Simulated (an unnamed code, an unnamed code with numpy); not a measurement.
## CaC2: Seebeck coefficient, 300 K against p-type doping, fitted and tested on a withheld row

System: CaC2, 1 Ca and 2 C in the cell, space group I4/mmm. Cell as run: a = 4.164, b = 4.164, c = 4.164 Å, angles 125.4, 125.4, 80.9°, 3 atoms. From the study “Band extrema and thermoelectric coefficients of CaC2”.

Method: DFT PBEsol, scalar-relativistic, plane waves, PAW; PAW set soft_1 (unnamed code). Settings shared by all rows: cutoff 420 eV. Semilocal functionals usually give gaps that are too small, and light masses that are too light along with them.

Boltzmann transport in rigid bands with a constant relaxation time, without phonon drag. Mean of the diagonal.

The table, with one value held back:

| p-type doping (cm⁻³) | Seebeck coefficient, 300 K (μV/K) |
| --- | --- |
| 1.000e17 | 853.5 |
| 1.000e18 | 655.1 |
| 3.000e18 | 560.5 |
| 1.000e19 | 456.9 |
| 3.000e19 | 362.8 |
| 1.000e20 | ? |
| 3.000e20 | 171.5 |
| 1.000e21 | 86.4 |

Q: Choose a law, fit it, and give the withheld Seebeck coefficient, 300 K (p-type doping = 1.000e20 cm⁻³).

**Law.** For a non-degenerate semiconductor the Seebeck coefficient moves by (k/e) ln 10 = 198 μV/K for each decade of carriers, a straight line in log10 n. Only rows with |S| over 200 μV/K (a picked bound, near the onset of degeneracy) and past any maximum of |S| are used. In symbols, S = c0 + c1 log10 n, with Seebeck coefficient, 300 K in μV/K.

**Fit.** Least squares on 5 rows: the means are 18.3908 for log10 n and 577.76 for the value; the sums about the means are Sxx = 3.64543 and Sxy = -722.329. So c1 = Sxy/Sxx = -198.146 and c0 = 577.76 − c1 × 18.3908 = 4221.83.

| p-type doping (cm⁻³) | log10 n | computed | fit | computed − fit |
| --- | --- | --- | --- | --- |
| 1.000e17 | 17 | 853.5 | 853.35 | 0.15 |
| 1.000e18 | 18 | 655.1 | 655.20 | -0.10 |
| 3.000e18 | 18.477 | 560.5 | 560.69 | -0.19 |
| 1.000e19 | 19 | 456.9 | 457.06 | -0.16 |
| 3.000e19 | 19.477 | 362.8 | 362.54 | 0.26 |

The slope is -198 μV/K a decade, 100 % of the non-degenerate 198.

**Prediction.** At p-type doping = 1.000e20 cm⁻³, log10 n = 20, so the law predicts 258.91 μV/K. The computed value is 261.0 μV/K, 2.09 above the prediction (0.8 % of it). The row lies beyond the fitted rows, so this is an extrapolation. The miss is 12 times the rms residual of the fit, 0.18.

Wall times in the study that this comes from, which may hold more runs than are used here (unnamed code, PBEsol, CaC2, 3 atoms, cutoff 420 eV), all on 4 threads of Arm Neoverse V1, shared host:

| run | k-mesh | dense mesh | runs | wall time |
| --- | --- | --- | --- | --- |
| SCF | 6×6×6 | – | 1 | 0.56 s |
| cell relaxation | 10×10×10 | – | 2 | 4.5 to 7.5 s each |
| SCF, dense-mesh levels and bands, from a saved state | 10×10×10 | 16×16×16 | 1 | 3.8 s |
| SCF and states at listed k-points, from a saved state | 10×10×10 | – | 3 | 1.6 to 2.5 s each |

Each time is that of one step. Some steps read the files of earlier runs, which need not all be listed here.

[Hosts, paths, dates, database ids (printed as entryN), source tags and the programs' standing remarks are cut or masked in the printed files.]
